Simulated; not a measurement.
Records of electronic-structure calculations.

```yaml
crystal:
  lattice:
    - [7.3196562, 0.0, 0.0]
    - [0.0, 7.3196562, 0.0]
    - [0.0, 0.0, 4.1875779]
  atoms:
    - { symbol: La, position: [0.68377381, 0.18377381, 0.0] }
    - { symbol: La, position: [0.81622619, 0.68377381, 0.0] }
    - { symbol: La, position: [0.18377381, 0.31622619, 0.0] }
    - { symbol: La, position: [0.31622619, 0.81622619, 0.0] }
    - { symbol: B, position: [0.46121556, 0.32711622, 0.5] }
    - { symbol: B, position: [0.53878444, 0.67288378, 0.5] }
    - { symbol: B, position: [0.32711622, 0.53878444, 0.5] }
    - { symbol: B, position: [0.67288378, 0.46121556, 0.5] }
    - { symbol: B, position: [0.0, 0.0, 0.20639914] }
    - { symbol: B, position: [0.5, 0.5, 0.79360086] }
    - { symbol: B, position: [0.0, 0.0, 0.79360086] }
    - { symbol: B, position: [0.5, 0.5, 0.20639914] }
    - { symbol: B, position: [0.08881339, 0.58881339, 0.5] }
    - { symbol: B, position: [0.41118661, 0.08881339, 0.5] }
    - { symbol: B, position: [0.58881339, 0.91118661, 0.5] }
    - { symbol: B, position: [0.91118661, 0.41118661, 0.5] }
    - { symbol: B, position: [0.17288378, 0.03878444, 0.5] }
    - { symbol: B, position: [0.96121556, 0.17288378, 0.5] }
    - { symbol: B, position: [0.03878444, 0.82711622, 0.5] }
    - { symbol: B, position: [0.82711622, 0.96121556, 0.5] }
basis:
  ecutwfc: 500
  xc_grid: 2
hamiltonian:
  xc: r2scan
  pseudopotentials: { kind: paw, paw: { folder: soft_1 } }
kpoints:
  mp_grid: { grid: [6, 6, 9] }
scf:
  occupations: { method: fermi_dirac, width: 0.05 }
  max_iter: 150
output:
  forces: true
  stress: true
relax:
  f_tol: 0.01
  max_steps: 60
  cell: {}
checkpoint:
  write: "../r2scan.run"
  compress: false
  write_wavefunctions: false
  write_every: 100000
# title: The energy per atom of LaB4 (P4/mbm)
# method: plane-wave PAW DFT, r2SCAN; relaxation of a reference phase for chemical potentials; PAW set soft_1
# program: unnamed code
# settings: cutoff 500 eV, 6×6×9 k-mesh, smearing width 0.05 eV, PAW set soft 1
# cost: 1 run, 2.1 min in all on 4 threads of Arm Neoverse V1, shared host (the runs of this entry)
# formation energy from La (dhcp) and B (alpha-rhombohedral (B12)): -0.623 eV/atom
# volume per atom, start and end: 11.22 and 11.22 Å³
# cell vectors at the end, lengths: 7.320, 7.320, 4.189 Å
```

Measured cost of this study's runs, whether or not they are used above (cell relaxation, r2SCAN, cutoff 500 eV), all on 2 threads of Arm Neoverse V2, shared host:

| formula | atoms | k-mesh | wall time |
| --- | --- | --- | --- |
| B | 12 | 7×7×7 | 40 s |
| La | 4 | 12×12×4 | 61 s |

[Logs are printed without paths, hosts, clocks, repeated set-up lines and the standing remarks that a program may print on its own settings, such as how far it seeks lower states.]

[Hosts, paths, dates, database ids (printed as entryN), source tags and the programs' standing remarks are cut or masked in the printed files.]
